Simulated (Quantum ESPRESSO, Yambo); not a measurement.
# Excitons of TePb (Fm-3m): kernels and approximations, part 3 of 4

How far does the k mesh set the exciton binding of TePb (Fm-3m)?

Quantum ESPRESSO 7.5 and Yambo 5.3.0; PBE and many-body steps on it, plane waves. Known limits of the many-body steps: not at the basis limit; model gap, bands may invert with spin-orbit coupling; mesh may overstate the screening; no spin-orbit coupling; coarse k mesh; bindings not settled in the k mesh.

So far. Step 8 (Triplet (no exchange term)): The lowest triplet lies at 0.806 eV; without spin-orbit coupling triplets are dark, so no spectrum is read. Step 9 (Empty states on the mesh, 6×6×6 mesh, 38 bands): On this mesh the gap is 0.738 eV.

## (11) k mesh (6×6×6)

This step: Bethe-Salpeter equation on PBE with a scissors shift, plane waves, norm-conserving pseudopotentials.

File bse6.in:

```
optics
bss
bse
em1s
dipoles
rim_cut
RandQpts= 1000000
RandGvec= 1 RL
Chimod= "HARTREE"
BSKmod= "SEX"
BSEmod= "resonant"
BSSmod= "d"
BSENGexx= 20 Ry
BSENGBlk= 4 Ry
% BSEQptR
 1 | 1 |
%
% BSEBands
 21 | 28 |
%
% BEnRange
 0 | 3 | eV
%
% BDmRange
 0.1 | 0.1 | eV
%
BEnSteps= 61
% BLongDir
 1 | 0 | 0 |
%
% BndsRnXs
 14 | 38 |
%
NGsBlkXs= 4 Ry
% LongDrXs
 1 | 1 | 1 |
%
% KfnQP_E
 0.13 | 1.0 | 1.0 |
%
WRbsWF
FFTGvecs= 40 Ry
```

On the command line:

```bash
$ OMP_NUM_THREADS=1 mpirun -n 8 yambo -F bse6.in -J bse6 -C bse6 > bse6.log
```

Log:

```text
 Yambo, version 5.3.0

 [02] CORE Variables Setup
 =========================

  [... cell, symmetries and grids as in the set-up ...]

  [02.05] Energies & Occupations
  ==============================

  [X] === General ===
  [X] Electronic Temperature                        :  0.000000  0.000000 [eV K]
  [X] Bosonic    Temperature                        :  0.000000  0.000000 [eV K]
  [X] Finite Temperature mode                       : no
  [X] El. density                                   :  0.68189E+24 [cm-3]
  [X] Fermi Level                                   :  10.58492 [eV]

  [X] === Gaps and Widths ===
  [X] Conduction Band Min                           :  0.737770 [eV]
  [X] Valence Band Max                              :  0.000000 [eV]
  [X] Filled Bands                                  :  23
  [X] Empty Bands                                   :   24   38
  [X] Direct Gap                                    :  0.737770 [eV]
  [X] Direct Gap localized at k                     :   4
  [X] Indirect Gap                                  :  0.737770 [eV]
  [X] Indirect Gap between kpts                     :   4   4
  [X] Last valence band width                       :  2.797112 [eV]
  [X] 1st conduction band width                     :  3.341498 [eV]

 [03] Transferred momenta grid and indexing
 ==========================================

 [BZ sampling] Q-grid is User defined and/or read from the database

 IBZ Q-points                                      :  16
 BZ  Q-points                                      :  216

 K/Q-points units:
 rlu = crystal or reduced units; cc = cartesian coordinates; iku = interal k-units

 Q [ 1]         [rlu]:  0.000000  0.000000  0.000000
 Q [ 2]         [rlu]: -0.43050E-17 -0.43050E-17  0.16667
[...]
X band range                                     :   14   38
  X e/h energy range                               : -1.000000 -1.000000 [eV]
  X Time ordering                                  : T
  X Hxc Kernel                                     : HARTREE
  X Drude frequency                                :  0.000000  0.000000
  X poles                                          :  100.0000 [o/o]
  RL vectors in the sum                            :  1989
  [r,Vnl] included                                 : yes
  Field direction                                  :  0.577350E-5  0.577350E-5  0.577350E-5
  BZ energy Double Grid                            : no
  BZ energy DbGd points                            : 0
  BZ Q point size factor                           : -1.000000
  X Optical Averaged directions                    : none

 [08] Bethe Salpeter Equation driver
 ===================================

  [08.01] Bethe Salpeter Equation @q1
  ===================================

   [08.01.01] Transition pre-analysis @q1
   ======================================

   [08.01.02] Transition Groups build-up @q1
   =========================================

   [BSK] Transition groups (total):   64
   [BSK] Size (resonant):   3240
   [BSK]         (total):   3240
   [BSK] N. of matrices :  1

   [08.01.03] Loading Dipoles @q1
   ==============================

   [08.01.04] Independent Particles properties @q1
   ===============================================

   ==========================================================

   [BSE] Exchange components :   725
   [BSE] Correlation components :    65   385

    [08.01.05.01] Screened interaction header I/O
    =============================================

    [08.01.05.02] Main kernel loop
    ==============================

    [08.01.05.03] Wave-Function Phases
    ==================================

    [BSE] WF phases found       :  63.78581 [o/o]

   [08.01.06] BSE solver(s) @q1
   ============================

   [SLK-Digonalization]  Pools        :  2
   [SLK-Digonalization]  BLACS grid   :  2  2

   [08.01.07] Diago Solver @q1
   ===========================

 [11] Game Over & Game summary
```

Hardware: 8 MPI ranks of Arm Neoverse V1, shared host.

Numbers from this step:

```yaml
transitions_in_the_window: 3240
direct_gap_of_the_transition_levels: 0.8678 eV
lowest_state: 0.8224 eV
first_strong_exciton_over_a_fiftieth_of_the_strongest_listed: 0.8230 eV
binding_of_the_lowest_state_below_the_direct_gap: 0.04538 eV
coulomb_term_of_one_mesh_cell: 0.06018 eV
```

The binding is 0.75 times the screened Coulomb term of one mesh cell (0.06 eV), so it is not shown settled.

The lowest state lies at 0.822 eV, 0.045 eV under the direct gap.

Field along x; broadening 0.1 eV; transition window only. Limits: finite bands, cutoff and mesh; mesh may overstate the screening; no spin-orbit coupling; exciton not shown settled in the k mesh. The ε₂ by photon energy; read off at these points:

```
photon energy (eV)    BSE  no electron-hole interaction
              0.00  0.822                         0.669
              0.10  0.935                         0.752
              0.20   1.08                         0.854
              0.30   1.26                         0.984
              0.40   1.52                          1.16
              0.50   1.91                          1.41
              0.60   2.60                          1.81
              0.70   4.16                          2.62
              0.85   7.81                          5.99
              0.95   6.05                          5.15
              1.05   6.81                          4.75
              1.15   10.5                          6.30
              1.25   21.4                          11.0
              1.35   40.5                          24.5
              1.45   27.2                          28.1
              1.55   24.5                          17.1
              1.65   41.3                          19.0
              1.75   60.5                          30.9
              1.85   76.8                          36.7
              1.95    110                          54.2
              2.05   74.9                          91.8
              2.15   56.5                          78.0
              2.30   42.0                          70.0
              2.40   29.9                          54.8
              2.50   23.4                          34.4
              2.60   21.9                          33.1
              2.70   15.9                          30.1
              2.80   12.0                          22.2
              2.90   8.71                          14.8
              3.00   9.45                          12.9
```

The window of bands is narrower than in the first exciton run, so this row is not like for like with it.

The program warns that the window of bands cuts a degenerate level, which breaks the symmetry of states and spectrum.

## (12) Triplet (no exchange term)

bse7.in, as its differences from bse6.in of step 11:

```diff
@@ -12,3 +12,3 @@
 BSSmod= "d"
-BSENGexx= 20 Ry
+BSENGexx= 1 RL
 BSENGBlk= 4 Ry
```

On the command line:

```bash
$ OMP_NUM_THREADS=1 mpirun -n 8 yambo -F bse7.in -J bse7,bse6_W -C bse7 > bse7.log
```

Log:

```text
 Yambo, version 5.3.0

 [02] CORE Variables Setup
 =========================

  [... cell, symmetries and grids as in the set-up ...]

  [02.05] Energies & Occupations
  ==============================

  [X] === General ===
  [X] Electronic Temperature                        :  0.000000  0.000000 [eV K]
  [X] Bosonic    Temperature                        :  0.000000  0.000000 [eV K]
  [X] Finite Temperature mode                       : no
  [X] El. density                                   :  0.68189E+24 [cm-3]
[...]
=========================================

  [WARNING] [r,Vnl^pseudo] included in position and velocity dipoles.

  [WARNING] In case H contains other non local terms, these are neglected

 [07] Static Dielectric Matrix
 =============================

    [08.01.05.02] Main kernel loop
    ==============================

    [08.01.05.03] Wave-Function Phases
    ==================================

    [BSE] WF phases found       :  63.78581 [o/o]

   [08.01.06] BSE solver(s) @q1
   ============================

   [SLK-Digonalization]  Pools        :  2
   [SLK-Digonalization]  BLACS grid   :  2  2

   [08.01.07] Diago Solver @q1
   ===========================

 [11] Game Over & Game summary
```

The lowest triplet lies at 0.814 eV; without spin-orbit coupling triplets are dark, so no spectrum is read.

The program warns that the window of bands cuts a degenerate level, which breaks the symmetry of states and spectrum.

## (13) Empty states on the mesh, 8×8×8 mesh, 38 bands

This step: Quantum ESPRESSO 7.5; DFT, PBE, plane waves, norm-conserving pseudopotentials.

File pw.in:

```
&control
  calculation = 'nscf'
  prefix = 'x'
  outdir = 'o'
  pseudo_dir = 'pseudo'
/
&system
  ibrav = 0
  nat = 2
  ntyp = 2
  ecutwfc = 88.0
  nbnd = 38
  force_symmorphic = .true.
/
&electrons
  conv_thr = 1e-9
  electron_maxstep = 80
  diago_full_acc = .true.
  diago_thr_init = 5e-6
/
ATOMIC_SPECIES
  Te 127.6 Te.upf
  Pb 207.2 Pb.upf
CELL_PARAMETERS angstrom
  -0.0000000000 3.2310000000 3.2310000000
  3.2310000000 0.0000000000 3.2310000000
  3.2310000000 3.2310000000 0.0000000000
ATOMIC_POSITIONS crystal
  Te 0.5000000000 0.5000000000 0.5000000000
  Pb 0.0000000000 0.0000000000 0.0000000000
K_POINTS automatic
  8 8 8 0 0 0
```

On the command line:

```bash
$ OMP_NUM_THREADS=1 mpirun -n 8 pw.x -nk 4 -in pw.in > pw.out
```

Log:

```text
[banner, memory and clock lines left out]
Program PWSCF v.7.5 starts

     Atomic positions and unit cell read from directory:
     o/x.save/

     Message from routine setup:
     using ibrav=0 with symmetry is DISCOURAGED, use correct ibrav instead

     bravais-lattice index     =            0
     lattice parameter (alat)  =       8.6348  a.u.
     unit-cell volume          =     455.2369 (a.u.)^3
     number of atoms/cell      =            2
     number of atomic types    =            2
     number of electrons       =        46.00
[...]
19.4904  27.4331  27.4331  28.1128  28.9534  29.9072

          k = 0.1768 0.1768-0.1768 (  6336 PWs)   bands (ev):

  -148.2927-129.0558 -98.3157 -98.3157 -98.3157 -70.7414 -70.7414 -70.7414
[...]
-6.1265  -6.1265  -0.9166   3.5697   9.4026   9.4026   9.9304  12.7106
    13.0406  13.0406  16.5565  17.5106  17.5106  20.8877  21.3181  21.3181
    21.4873  25.0244  25.0244  25.6057  29.4066  30.4354

          k = 0.2652 0.2652-0.2652 (  6342 PWs)   bands (ev):

     [... further k-points ...]

     highest occupied, lowest unoccupied level (ev):    10.5849   11.3227

     XML data file, pseudopotentials, collected wavefunctions
```

Wall time 7.9 s (8 MPI ranks); peak memory 0.47 GiB; 63 s of CPU time.

Numbers from this step:

* gap: 0.7378 eV
* k of the valence top: 0, 0, -0.5
* k of the conduction bottom: 0, 0, -0.5
* least direct gap: 0.7378 eV
* k points computed: 29
* lowest point of the top converged band, above the valence top: 15.70 eV

On this mesh the gap is 0.738 eV.

## (14) Conversion and set-up

This step: Yambo 5.3.0; conversion and set-up on PBE, plane waves, norm-conserving pseudopotentials.

On the command line:

```bash
$ (cd o/x.save; p2y > p2y.log; mv SAVE ../..); yambo > setup.log
```

Log:

```text
 Yambo, version 5.3.0

 [02] CORE Variables Setup
 =========================

  [02.01] Unit cells
  ==================

  Cell kind             :  FCC
  Atoms in the cell     :  Te  Pb
  number of Te atoms    :  1
  number of Pb atoms    :  1

  List of atomic masses
  Mass of Te    :  127.6000
  Mass of Pb    :  207.2000

  List of atomic coordinates    : [cc]
  Te1       :  6.105705  6.105705  6.105705  order 1
  Pb1       :  0.000000  0.000000  0.000000  order 2

  Alat factors          :  6.105705  6.105705  6.105705 [a.u.]
  Direct lattice volume :  455.2369 [a.u.]
[...]
Q [ 1]         [rlu]:  0.000000  0.000000  0.000000
 Q [ 2]         [rlu]:  0.63270E-18  0.63270E-18  0.12500
 Q [ 3]         [rlu]:  0.12654E-17  0.12654E-17  0.25000
[...]
Q [ 8]         [rlu]:  0.12654E-17  0.12500      0.37500
 Q [ 9]         [rlu]:  0.93555E-16  0.12500      0.50000
 Q [10]         [rlu]: -0.25308E-17  0.12500     -0.37500
     [... 17 further rows ...]
 Q [28]         [rlu]:  0.125000 -0.500000 -0.375000
 Q [29]         [rlu]:  0.250000 -0.500000 -0.250000

  [03.01] X indexes
  =================

   [03.01.01] Sigma indexes
   ========================

 [06] Game Over & Game summary
```

## (15) k mesh (8×8×8)

This step: Bethe-Salpeter equation on PBE with a scissors shift, plane waves, norm-conserving pseudopotentials.

bse9.in, as its differences from bse7.in of step 12:

```diff
@@ -12,3 +12,3 @@
 BSSmod= "d"
-BSENGexx= 1 RL
+BSENGexx= 20 Ry
 BSENGBlk= 4 Ry
@@ -18,3 +18,3 @@
 % BSEBands
- 21 | 28 |
+ 21 | 25 |
 %
```

On the command line:

```bash
$ OMP_NUM_THREADS=1 mpirun -n 8 yambo -F bse9.in -J bse9 -C bse9 > bse9.log
```

Log:

```text
 Yambo, version 5.3.0

 [02] CORE Variables Setup
 =========================

  [... cell, symmetries and grids as in the set-up ...]

  [02.05] Energies & Occupations
  ==============================

  [X] === General ===
  [X] Electronic Temperature                        :  0.000000  0.000000 [eV K]
  [X] Bosonic    Temperature                        :  0.000000  0.000000 [eV K]
  [X] Finite Temperature mode                       : no
  [X] El. density                                   :  0.68189E+24 [cm-3]
[...]
==========================================================

   [BSE] Exchange components :   725
   [BSE] Correlation components :    65   385

    [08.01.05.01] Screened interaction header I/O
    =============================================

    [08.01.05.02] Main kernel loop
    ==============================

    [08.01.05.03] Wave-Function Phases
    ==================================

    [BSE] WF phases found       :  74.28161 [o/o]

   [08.01.06] BSE solver(s) @q1
   ============================

   [SLK-Digonalization]  Pools        :  2
   [SLK-Digonalization]  BLACS grid   :  2  2

   [08.01.07] Diago Solver @q1
   ===========================

 [11] Game Over & Game summary
```

Hardware: 8 MPI ranks.

Numbers from this step:

| Item | Value |
| --- | --- |
| transitions in the window | 3072 |
| direct gap of the transition levels | 0.8678 eV |
| lowest state | 0.8308 eV |
| first strong exciton (over a fiftieth of the strongest listed) | 0.8311 eV |
| binding of the lowest state below the direct gap | 0.03697 eV |
| Coulomb term of one mesh cell | 0.04599 eV |

The binding is 0.80 times the screened Coulomb term of one mesh cell (0.05 eV), so it is not shown settled.

The lowest state lies at 0.831 eV, 0.037 eV under the direct gap.

The window of bands is narrower than in the first exciton run, so this row is not like for like with it.

The program warns that the window of bands cuts a degenerate level, which breaks the symmetry of states and spectrum.

## (16) Triplet (no exchange term)

bse10.in, as its differences from bse9.in of step 15:

```diff
@@ -12,3 +12,3 @@
 BSSmod= "d"
-BSENGexx= 20 Ry
+BSENGexx= 1 RL
 BSENGBlk= 4 Ry
```

On the command line:

```bash
$ OMP_NUM_THREADS=1 mpirun -n 8 yambo -F bse10.in -J bse10,bse9_W -C bse10 > bse10.log
```

Log:

```text
 Yambo, version 5.3.0

 [02] CORE Variables Setup
 =========================

  [... cell, symmetries and grids as in the set-up ...]

  [02.05] Energies & Occupations
  ==============================

  [X] === General ===
  [X] Electronic Temperature                        :  0.000000  0.000000 [eV K]
  [X] Bosonic    Temperature                        :  0.000000  0.000000 [eV K]
  [X] Finite Temperature mode                       : no
  [X] El. density                                   :  0.68189E+24 [cm-3]
[...]
=========================================

  [WARNING] [r,Vnl^pseudo] included in position and velocity dipoles.

  [WARNING] In case H contains other non local terms, these are neglected

 [07] Static Dielectric Matrix
 =============================

    [08.01.05.02] Main kernel loop
    ==============================

    [08.01.05.03] Wave-Function Phases
    ==================================

    [BSE] WF phases found       :  74.28161 [o/o]

   [08.01.06] BSE solver(s) @q1
   ============================

   [SLK-Digonalization]  Pools        :  2
   [SLK-Digonalization]  BLACS grid   :  2  2

   [08.01.07] Diago Solver @q1
   ===========================

 [11] Game Over & Game summary
```

Hardware: 8 MPI ranks.

The lowest triplet lies at 0.827 eV; without spin-orbit coupling triplets are dark, so no spectrum is read.

The program warns that the window of bands cuts a degenerate level, which breaks the symmetry of states and spectrum.

## (17) Empty states on the mesh, 10×10×10 mesh, 38 bands

This step: Quantum ESPRESSO 7.5; DFT, PBE, plane waves, norm-conserving pseudopotentials.

Edit pw.in of step 13 so:

```diff
@@ -31,2 +31,2 @@
 K_POINTS automatic
-  8 8 8 0 0 0
+  10 10 10 0 0 0
```

On the command line:

```bash
$ OMP_NUM_THREADS=1 mpirun -n 8 pw.x -nk 4 -in pw.in > pw.out
```

Log:

```text
[banner, memory and clock lines left out]
Program PWSCF v.7.5 starts

     Atomic positions and unit cell read from directory:
     o/x.save/

     Message from routine setup:
     using ibrav=0 with symmetry is DISCOURAGED, use correct ibrav instead

     bravais-lattice index     =            0
     lattice parameter (alat)  =       8.6348  a.u.
     unit-cell volume          =     455.2369 (a.u.)^3
     number of atoms/cell      =            2
     number of atomic types    =            2
     number of electrons       =        46.00
[...]
19.2100  27.8759  27.8759  28.6457  28.8987  29.8742

          k = 0.1414 0.1414-0.1414 (  6330 PWs)   bands (ev):

  -148.2927-129.0558 -98.3157 -98.3157 -98.3157 -70.7414 -70.7414 -70.7414
[...]
-6.1292  -6.1292  -1.0978   3.9916   9.3431   9.3431   9.7510  13.1667
    13.4499  13.4499  16.3358  17.1321  17.1321  20.1091  20.5243  20.5243
    20.5355  25.9889  25.9889  26.5222  29.1895  30.1742

          k = 0.2121 0.2121-0.2121 (  6351 PWs)   bands (ev):

     [... further k-points ...]

     highest occupied, lowest unoccupied level (ev):    10.5849   11.3227

     XML data file, pseudopotentials, collected wavefunctions
```

Wall time 12 s (8 MPI ranks); peak memory 0.47 GiB; 97 s of CPU time.

Numbers from this step:

| Item | Value |
| --- | --- |
| gap | 0.7378 eV |
| k of the valence top | 0, 0, -0.5 |
| k of the conduction bottom | 0, 0, -0.5 |
| least direct gap | 0.7378 eV |
| k points computed | 47 |
| lowest point of the top converged band, above the valence top | 15.70 eV |

On this mesh the gap is 0.738 eV.

## (18) Conversion and set-up

This step: Yambo 5.3.0; conversion and set-up on PBE, plane waves, norm-conserving pseudopotentials.

On the command line:

```bash
$ (cd o/x.save; p2y > p2y.log; mv SAVE ../..); yambo > setup.log
```

Log:

```text
 Yambo, version 5.3.0

 [02] CORE Variables Setup
 =========================

  [02.01] Unit cells
  ==================

  Cell kind             :  FCC
  Atoms in the cell     :  Te  Pb
  number of Te atoms    :  1
  number of Pb atoms    :  1

  List of atomic masses
  Mass of Te    :  127.6000
  Mass of Pb    :  207.2000

  List of atomic coordinates    : [cc]
  Te1       :  6.105705  6.105705  6.105705  order 1
  Pb1       :  0.000000  0.000000  0.000000  order 2

  Alat factors          :  6.105705  6.105705  6.105705 [a.u.]
  Direct lattice volume :  455.2369 [a.u.]
[...]
Q [ 1]         [rlu]:  0.000000  0.000000  0.000000
 Q [ 2]         [rlu]:  0.20115E-17  0.89504E-17  0.10000
 Q [ 3]         [rlu]:  0.32391E-17  0.17117E-16  0.20000
[...]
Q [ 8]         [rlu]: -0.55154E-17  0.10000      0.20000
 Q [ 9]         [rlu]: -0.10247E-16  0.10000      0.30000
 Q [10]         [rlu]:  0.39749E-16  0.10000      0.40000
     [... 35 further rows ...]
 Q [46]         [rlu]:  0.200000  0.400000 -0.300000
 Q [47]         [rlu]:  0.200000 -0.500000 -0.300000

  [03.01] X indexes
  =================

   [03.01.01] Sigma indexes
   ========================

 [06] Game Over & Game summary
```

(Part 3 of 4 ends here.)

[Paths, hosts, dates, memory and timing lines, banners, echoed tables and standing remarks are left out of the program output.]

[Logs are printed without paths, hosts, clocks, repeated set-up lines and the standing remarks that a program may print on its own settings, such as how far it seeks lower states.]

[Runs of the session that timed out or met a known fault of the program may be left out.]

[Hosts, paths, dates, database ids (printed as entryN), source tags and the programs' standing remarks are cut or masked in the printed files.]
